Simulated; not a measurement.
## Quasiparticle gap of SbSI (Pna2_1)

Wanted: the gap of SbSI (Pna2_1) with a many-body correction, and the time that it takes.

Main program and level: unnamed code; LDA, then G0W0 on it, plane waves, PAW.

**What was measured.**

- Gap 2 eV: indirect gap from absorption edge; optical absorption (earlier work); 80 K; bulk crystal (crystal from earlier literature) (quoted in “Charge carrier coupling to the soft phonon mode in a ferroelectric semiconductor”, 2022, arxiv:2205.10960).

Report form: the programs' logs are mostly left out.

In doubt: masses and optical values from hybrid runs of this build are listed as unsure (in some of the runs), which bears on the screening that GW takes from such a start.

### 1. The structure

The structure is orthorhombic, space group Pna2_1 (No. 33). Conventional cell: a = 9.151 Å, b = 10.703 Å, c = 4.143 Å, α = 90.00°, β = 90.00°, γ = 90.00°. Nearest to Sb lie 3 S at 2.49 to 2.78 Å and 2 I at 3.07 to 3.18 Å. Nearest to S lie 3 Sb at 2.49 to 2.78 Å. I has 2 Sb at 3.07 to 3.18 Å nearest. Farther neighbours and most contacts between anions are not listed.

The cell and positions are those that the Materials Project relaxed with its own functionals (PBE, PBE+U or r2SCAN), kept fixed. Spin-orbit coupling is left out unless a step names it. The default PAW set here is soft_2. Its files were made with PBE.

### 2. Bands along the symmetry lines

Levels along a band path and on the mesh show where this functional puts the band edges.

This step: DFT, LDA, plane waves, PAW.

Input file input.yaml:

```yaml
crystal:
  lattice:
    - [9.150549, 0.0, 0.0]
    - [0.0, 10.702902, 0.0]
    - [0.0, 0.0, 4.14322]
  atoms:
    - { symbol: Sb, position: [0.604376, 0.377816, 0.281016] }
    - { symbol: Sb, position: [0.395624, 0.622184, 0.781016] }
    - { symbol: Sb, position: [0.895624, 0.877816, 0.781016] }
    - { symbol: Sb, position: [0.104376, 0.122184, 0.281016] }
    - { symbol: S, position: [0.350023, 0.459803, 0.267326] }
    - { symbol: S, position: [0.649977, 0.540197, 0.767326] }
    - { symbol: S, position: [0.149977, 0.959803, 0.767326] }
    - { symbol: S, position: [0.850023, 0.040197, 0.267326] }
    - { symbol: I, position: [0.009848, 0.68223, 0.260958] }
    - { symbol: I, position: [0.990152, 0.31777, 0.760958] }
    - { symbol: I, position: [0.490152, 0.18223, 0.760958] }
    - { symbol: I, position: [0.509848, 0.81777, 0.260958] }
kpoints:
  mp_grid: { grid: [4, 2, 6] }
  band_path:
    path:
      - [[0.0, 0.0, 0.0], [0.5, 0.0, 0.0], [0.5, 0.5, 0.0], [0.0, 0.5, 0.0], [0.0, 0.0, 0.0], [0.0, 0.0, 0.5], [0.5, 0.0, 0.5], [0.5, 0.5, 0.5], [0.0, 0.5, 0.5], [0.0, 0.0, 0.5]]
      - [[0.5, 0.0, 0.0], [0.5, 0.0, 0.5]]
      - [[0.0, 0.5, 0.0], [0.0, 0.5, 0.5]]
      - [[0.5, 0.5, 0.0], [0.5, 0.5, 0.5]]
    npoints: 10
hamiltonian:
  xc: lda
scf:
  occupations: { method: fermi_dirac, width: 0.02 }
  n_extra_bands: 8
output:
  eigenvalues: true
```

Started as:

```console
$ dft run input.yaml --threads 24 --pin off --max-ram 82944MiB --backend cuda --events-out ev --progress --plain --runs-dir out --devices 1 --max-vram 78GiB
```

Run time: 2.6 s. Hardware: 1 × NVIDIA GB200 (shared by 2 runs) with 24 threads of Arm Neoverse V2, shared host; peak memory 1.3 GiB.

Numbers from this step:

```
filled bands         : 76
gap                  : 1.545 eV
valence top at       : k = (0.500, 0.000, 0.150)
conduction bottom at : S
least direct gap     : 1.677 eV
```

Over mesh and path the gap is 1.545 eV, from k = (0.500, 0.000, 0.150) to k = (0.500, 0.500, 0.000). The least direct gap found is 1.677 eV, at k = (0.500, 0.500, 0.000). On the 4×2×6 mesh alone the same run gives 1.553 eV, so that mesh misses an edge of LDA: 1.553 − 1.545 = +0.008 eV.

The electronic bands at the labelled points (eV, zero at the top of the highest nominally filled band):

| point | band 73 | band 74 | band 75 | band 76 | band 77 | band 78 | band 79 | band 80 |
| --- | --- | --- | --- | --- | --- | --- | --- | --- |
| Γ | -0.54 | -0.52 | -0.32 | -0.14 | 1.84 | 1.86 | 2.30 | 2.40 |
| halfway | -0.55 | -0.53 | -0.24 | -0.06 | 1.91 | 1.92 | 2.25 | 2.37 |
| X | -0.50 | -0.50 | -0.09 | -0.09 | 2.08 | 2.08 | 2.11 | 2.11 |
| halfway | -0.39 | -0.39 | -0.11 | -0.11 | 1.75 | 1.75 | 2.33 | 2.33 |
| S | -0.22 | -0.22 | -0.13 | -0.13 | 1.54 | 1.54 | 2.38 | 2.38 |
| halfway | -0.24 | -0.24 | -0.13 | -0.13 | 1.59 | 1.59 | 2.29 | 2.29 |
| Y | -0.27 | -0.27 | -0.13 | -0.13 | 1.68 | 1.68 | 2.18 | 2.18 |
| halfway | -0.48 | -0.43 | -0.21 | -0.08 | 1.73 | 1.91 | 2.04 | 2.32 |
| Γ | -0.54 | -0.52 | -0.32 | -0.14 | 1.84 | 1.86 | 2.30 | 2.40 |
| halfway | -0.40 | -0.24 | -0.23 | -0.14 | 2.02 | 2.46 | 2.49 | 2.66 |
| Z | -0.71 | -0.71 | -0.64 | -0.64 | 2.50 | 2.50 | 3.11 | 3.11 |
| halfway | -0.68 | -0.68 | -0.67 | -0.67 | 2.64 | 2.64 | 3.00 | 3.00 |
| U | -0.64 | -0.64 | -0.64 | -0.64 | 2.84 | 2.84 | 2.84 | 2.84 |
| halfway | -0.57 | -0.57 | -0.57 | -0.57 | 2.66 | 2.66 | 2.71 | 2.71 |
| R | -0.45 | -0.45 | -0.44 | -0.44 | 2.51 | 2.51 | 2.56 | 2.56 |
| halfway | -0.53 | -0.53 | -0.28 | -0.28 | 2.45 | 2.45 | 2.50 | 2.50 |
| T | -0.53 | -0.53 | -0.20 | -0.20 | 2.41 | 2.41 | 2.48 | 2.48 |
| halfway | -0.60 | -0.60 | -0.37 | -0.37 | 2.44 | 2.44 | 2.78 | 2.78 |
| Z | -0.71 | -0.71 | -0.64 | -0.64 | 2.50 | 2.50 | 3.11 | 3.11 |
| jump to X | -0.50 | -0.50 | -0.09 | -0.09 | 2.08 | 2.08 | 2.11 | 2.11 |
| halfway | -0.40 | -0.40 | -0.22 | -0.22 | 1.94 | 1.94 | 2.53 | 2.53 |
| U | -0.64 | -0.64 | -0.64 | -0.64 | 2.84 | 2.84 | 2.84 | 2.84 |
| jump to Y | -0.27 | -0.27 | -0.13 | -0.13 | 1.68 | 1.68 | 2.18 | 2.18 |
| halfway | -0.38 | -0.38 | -0.32 | -0.32 | 2.27 | 2.27 | 2.54 | 2.54 |
| T | -0.53 | -0.53 | -0.20 | -0.20 | 2.41 | 2.41 | 2.48 | 2.48 |
| jump to S | -0.22 | -0.22 | -0.13 | -0.13 | 1.54 | 1.54 | 2.38 | 2.38 |

### 3. One-shot GW

G0W0 replaces the xc potential by a self-energy built once from the orbitals of the start. Levels are corrected in the window of bands that the input names, at points of the mesh.

This step: G0W0 on LDA, plane waves, PAW.

input.yaml, the sections that differ from step 2:

```yaml
kpoints:
  mp_grid: { grid: [2, 2, 4] }
scf:
  occupations: { method: fixed }
gw:
  n_empty_bands: 921
  ecut_chi: 100.0
  qp_bands: [v4, c4]
  qp_kpoints: band_edges
  screening: { model: contour_deformation }
# crystal, hamiltonian: as in step 2
# output: removed
```

The job ended after 47 s (1 × NVIDIA GB200 (shared by 2 runs) with 24 threads; peak memory 4.8 GiB).

This step gave:

* bands summed: 997
* RPA ε∞ on this mesh (eigenvalues): 5.161, 8.072, 12.29
* plane waves in the screening matrix: 929
* q-points in the mesh: 16
* G0W0 gap over the corrected points: 2.459 eV
* k of the valence top: 0, 0, 0.25
* k of the conduction bottom: -0.5, -0.5, 0
* starting gap on the mesh: 1.633 eV
* Z at the valence top: 0.7333
* Z at the conduction bottom: 0.7653
* least direct G0W0 gap over the corrected points: 2.514 eV

Over 10 of 12 irreducible mesh points the G0W0 gap is 2.459 eV, from k = (0.000, 0.000, 0.250) to k = (-0.500, -0.500, 0.000). The LDA gap of this run on the mesh is 1.633 eV. Other states bound it: the two that bound the G0W0 gap lie 1.684 eV apart in LDA, so state for state the correction is 2.459 − 1.684 = +0.775 eV, while gap against gap it is 2.459 − 1.633 = +0.826 eV. The start of this run differs from the step before in mesh (4×2×6 and 2×2×4).

Labels follow the order of the start: v1 is the top filled band, c1 the lowest empty one; levels that stay degenerate share a row, the window can cut a multiplet, doubted levels are not marked in this list, bands outside the window were not corrected, and the list may be a part of the corrected levels. Levels before and after the correction, in eV, zero at the valence-band top of each column:

|  | conduction bottom | valence top |
| --- | --- | --- |
| Kohn-Sham | 1.63 | 0.00 |
| G0W0 | 2.46 | 0.00 |

|  | level | occupation | energy (eV) |
| --- | --- | --- | --- |
| Kohn-Sham | (0 0 0.25) v3 | 2 | -0.152 |
| Kohn-Sham | (0 0 0.25) v2 | 2 | -0.140 |
| Kohn-Sham | (0 0 0.25) v1 | 2 | -0.052 |
| Kohn-Sham | (0 0 0.25) c1 | 0 | 2.113 |
| Kohn-Sham | (0 0 0.25) c2 | 0 | 2.547 |
| Kohn-Sham | (0 0 0.25) c3 | 0 | 2.578 |
| Kohn-Sham | (-0.5 -0.5 0) v3 | 2 | -0.126 |
| Kohn-Sham | (-0.5 -0.5 0) v2-v1 | 2 | -0.044 |
| Kohn-Sham | (-0.5 -0.5 0) c1-c2 | 0 | 1.633 |
| Kohn-Sham | (-0.5 -0.5 0) c3 | 0 | 2.470 |
| G0W0 | (0 0 0.25) v3 | 2 | -0.088 |
| G0W0 | (0 0 0.25) v2 | 2 | -0.127 |
| G0W0 | (0 0 0.25) v1 | 2 | 0.000 |
| G0W0 | (0 0 0.25) c1 | 0 | 2.907 |
| G0W0 | (0 0 0.25) c2 | 0 | 3.405 |
| G0W0 | (0 0 0.25) c3 | 0 | 3.420 |
| G0W0 | (-0.5 -0.5 0) v3 | 2 | -0.105 |
| G0W0 | (-0.5 -0.5 0) v2-v1 | 2 | -0.055 |
| G0W0 | (-0.5 -0.5 0) c1-c2 | 0 | 2.459 |
| G0W0 | (-0.5 -0.5 0) c3 | 0 | 3.321 |

The parts of the quasiparticle energy for the two states that bound the G0W0 gap, in eV on the run's own scale (QP = start + Σx + Σc − Vxc, with Σc at the quasiparticle energy):

| edge | k | band | start | Σx | Σc | Vxc | Z | QP |
| --- | --- | --- | --- | --- | --- | --- | --- | --- |
| valence top | (0.000, 0.000, 0.250) | 76 | 4.706 | −16.992 | 1.386 | −15.325 | 0.733 | 4.425 |
| conduction bottom | (-0.500, -0.500, 0.000) | 77 | 6.390 | −9.278 | −3.452 | −13.224 | 0.765 | 6.884 |

### 4. Spin-orbit coupling

This run has two-component orbitals with spin-orbit coupling.

This step: DFT, LDA with spin-orbit coupling, plane waves, PAW.

input.yaml, the sections that differ from step 3:

```yaml
kpoints:
  mp_grid: { grid: [4, 2, 6] }
  band_path:
    path:
      - [0.0, 0.0, 0.0]
      - [0.5, 0.0, 0.0]
      - [0.5, 0.5, 0.0]
      - [0.0, 0.5, 0.0]
      - [0.0, 0.0, 0.5]
      - [0.5, 0.0, 0.5]
      - [0.5, 0.5, 0.5]
      - [0.0, 0.5, 0.5]
      - [0.5, 0.0, 0.15]
    npoints: 1
scf:
  occupations: { method: fixed }
  n_extra_bands: 16
magnetization:
  noncollinear: true
  spin_orbit: true
output:
  eigenvalues: true
# crystal, hamiltonian: as in step 3
# gw: removed
```

Wall time 3.3 s (1 × NVIDIA GB200 (shared by 2 runs) with 24 threads); peak memory 1.8 GiB; 36 s of CPU time.

Numbers from this step:

| Item | Value |
| --- | --- |
| gap | 1.333 eV |
| valence top at | k = (0.500, 0.000, 0.150) |
| conduction bottom at | S |
| least direct gap | 1.505 eV |

Over mesh and listed points the gap is 1.333 eV, from k = (0.500, 0.000, 0.150) to k = (0.500, 0.500, 0.000). The least direct gap found is 1.505 eV, at k = (0.500, 0.500, 0.000). On the 4×2×6 mesh alone the same run gives 1.345 eV, so that mesh misses an edge of LDA+SOC: 1.345 − 1.333 = +0.012 eV. LDA+SOC against LDA: 1.333 − 1.545 = −0.212 eV, with the same mesh, set of files (read in its fully relativistic form for the spin-orbit run) and cutoff, and both edges at the same k points. The spin-orbit run sees mesh and listed points alone, so its gap is an upper bound: the coupling can move an edge off these points, the more so as this crystal has no centre of inversion, and the change over the zone, its sign included where it is small, is not known.

### 5. Side by side

Each gap is the least one over the points named; times are wall times on shared hosts, not benchmarks. A G0W0 time includes the run's own self-consistent start. Runs with listed points see these and the mesh alone, so an edge that moves elsewhere is missed. Rows marked * are further runs, not shown as steps, whose inputs differ from the G0W0 step on the same start in the columns given; solver thresholds can differ too. Symmetry makes (0.500, 0.500, 0.000) and (-0.500, -0.500, 0.000) one point.

| level | mesh | files, cutoff | bands summed, screening | points | gap (eV) | valence top | conduction bottom | least direct gap (eV) | time |
| --- | --- | --- | --- | --- | --- | --- | --- | --- | --- |
| LDA | 4×2×6 | soft_2 PAW, 420 eV | - | mesh and path | 1.545 | (0.500, 0.000, 0.150) | (0.500, 0.500, 0.000) | 1.677 | 2.6 s |
| LDA+SOC | 4×2×6 | soft_2 PAW, 420 eV | - | mesh and listed points | 1.333 | (0.500, 0.000, 0.150) | (0.500, 0.500, 0.000) | 1.505 | 3.3 s |
| G0W0@LDA* | 2×2×4 | soft_2 PAW, 420 eV | 227, 30 eV | 10 of 12 irreducible mesh points | 2.363 | (0.000, 0.000, 0.250) | (-0.500, -0.500, 0.000) | 2.446 | 6.2 s |
| G0W0@LDA* | 2×2×4 | soft_2 PAW, 420 eV | 504, 60 eV | 10 of 12 irreducible mesh points | 2.405 | (0.000, 0.000, 0.250) | (-0.500, -0.500, 0.000) | 2.475 | 12 s |
| G0W0@LDA | 2×2×4 | soft_2 PAW, 420 eV | 997, 100 eV | 10 of 12 irreducible mesh points | 2.459 | (0.000, 0.000, 0.250) | (-0.500, -0.500, 0.000) | 2.514 | 47 s |
| G0W0@LDA* | 2×2×2 | soft_2 PAW, 420 eV | 504, 60 eV | all 8 irreducible mesh points | 2.403 | (-0.500, 0.000, 0.000) | (-0.500, -0.500, 0.000) | 2.433 | 5.5 s |
| G0W0@LDA* | 2×2×4 | soft_2 PAW, 420 eV | 504, 60 eV, plasmon pole | 10 of 12 irreducible mesh points | 2.405 | (0.000, 0.000, 0.250) | (-0.500, -0.500, 0.000) | 2.490 | 13 s |

Computed less measured, in eV, for the reports listed at the start; nothing is added to the computed values:

| row | computed (eV) | 2 eV (quoted 2022) |
| --- | --- | --- |
| LDA, gap | 1.545 | −0.455 |
| LDA+SOC, gap | 1.333 | −0.667 |
| G0W0@LDA, gap | 2.459 | +0.459 |
| G0W0@LDA, least direct gap | 2.514 | +0.514 |

### 6. Results

```
LDA gap over mesh and path                         : 1.545 eV, from k = (0.500, 0.000, 0.150) to k = (0.500, 0.500, 0.000)
G0W0@LDA gap over 10 of 12 irreducible mesh points : 2.459 eV, from k = (0.000, 0.000, 0.250) to k = (-0.500, -0.500, 0.000)
LDA+SOC gap over mesh and listed points            : 1.333 eV
GW settings                                        : 2×2×4 mesh, 921 empty bands, screening to 100 eV
known limits                                       : finite bands, screening cutoff and k mesh; no spin-orbit coupling in G0W0; screening cutoff under 40 eV in some runs; crude mesh
```

What this shows: Over 10 of 12 irreducible mesh points the G0W0 gap is 2.459 eV, from k = (0.000, 0.000, 0.250) to k = (-0.500, -0.500, 0.000). The LDA gap of this run on the mesh is 1.633 eV. Other states bound it: the two that bound the G0W0 gap lie 1.684 eV apart in LDA, so state for state the correction is 2.459 − 1.684 = +0.775 eV, while gap against gap it is 2.459 − 1.633 = +0.826 eV. The valence state moves by 4.425 − 4.706 = −0.281 eV and the conduction state by 6.884 − 6.390 = +0.494 eV, on the run's own scale; with 227 bands the edge states move by +0.384 and +1.063 eV, so the split between the edges depends on the bands and cutoff. Over mesh and path, LDA puts the valence top at k = (0.500, 0.000, 0.150), where no G0W0 correction was computed. The G0W0 gap over the whole zone is therefore not known from this run; at its settings it can only be equal to or under the 2.459 eV found, and no correction is carried over from another point. For the start itself the gap is 1.545 eV over mesh and path and 1.633 eV on the mesh of the G0W0 run, in runs that differ in mesh (4×2×6 and 2×2×4). From 227 bands and 30 eV to 997 bands and 100 eV the gap moves by 2.459 − 2.363 = +0.096 eV (rung by rung 2.363, 2.405, 2.459 eV); bands and screening cutoff rise together, so their parts are not told apart. A line in one over the bands through the two highest rungs gives 2.459 + (2.459 − 2.405) × 504 / (997 − 504) = 2.514 eV, and through the pair below 2.405 + (2.405 − 2.363) × 227 / (504 − 227) = 2.439 eV. The two differ by 0.075 eV, not under the 0.030 eV asked, so the law does not hold well over these rungs and the limit is not known. With the 2×2×2 mesh in place of the 2×2×4 mesh and all else as in the G0W0@LDA row with 504 bands, the gap differs by 2.403 − 2.405 = −0.002 eV, and that of the start by 1.621 − 1.633 = −0.012 eV; an edge lies at another k point, so this need not be the shift of one pair of states. With the plasmon pole model in place of the contour deformation model and all else as in the G0W0@LDA row with 504 bands, the gap differs by 2.405 − 2.405 = +0.000 eV. G0W0 on other starts in this series, not shown as steps and not all at these settings: 2.756 eV on HSE06 (2×2×4, soft_2 PAW, 504 bands, 60 eV) and 2.947 eV on PBE0 (2×2×4, soft_2 PAW, 504 bands, 60 eV). LDA+SOC against LDA: 1.333 − 1.545 = −0.212 eV, with the same mesh, set of files (read in its fully relativistic form for the spin-orbit run) and cutoff, and both edges at the same k points. The spin-orbit run sees mesh and listed points alone, so its gap is an upper bound: the coupling can move an edge off these points, the more so as this crystal has no centre of inversion, and the change over the zone, its sign included where it is small, is not known. What spin-orbit coupling does to the G0W0 levels was not computed, so no sum with the G0W0 gap is formed. Against experiment, G0W0@LDA at 2.459 eV lies +0.459 eV from 2 eV (quoted 2022). The differences hold parts that these runs do not separate: finite bands, cutoffs and mesh, points of the zone that were not corrected, the start of G0W0, spin-orbit coupling missing from it, static nuclei, no electron-hole attraction, a cell that is not a measured one, and what each experiment reads as the gap. How much each gives is not known from the steps shown. The G0W0 runs are scalar-relativistic. G0W0@LDA runs of this series with other atomic data on the same mesh, not shown as steps, give 2.404 eV (hard PAW, 520 eV, 516 bands, screening to 60 eV; the table's row with the same empty bands and screening cutoff has 2.405 eV); where bands and cutoffs differ too, the part of the files is not isolated. A screening cutoff under 40 eV is crude: G0W0@LDA with 227 bands at 30 eV. The 2×2×2 mesh is crude for this cell: the images of its supercell lie only 8 Å apart.

[Paths, hosts, dates, memory and timing lines, banners, echoed tables and standing remarks are left out of the program output.]

[Logs are printed without paths, hosts, clocks, repeated set-up lines and the standing remarks that a program may print on its own settings, such as how far it seeks lower states.]

[Runs of the session that timed out or met a known fault of the program may be left out.]

[Cells called generated may have been cut or substituted from an entry of the Crystallography Open Database or the Materials Project.]

[Hosts, paths, dates, database ids (printed as entryN), source tags and the programs' standing remarks are cut or masked in the printed files.]

[Where an RPA ε∞ is given, it is that of the G0W0 mesh and is not shown converged in it. Names of k-points follow the symmetry that the program found, which can be lower than the space group named. Band edges on a path are those of the sampled points; other points can move an edge, and change direct to indirect where valleys lie close.]

[Hybrid gaps are those of their k-mesh and are not shown converged in it.]
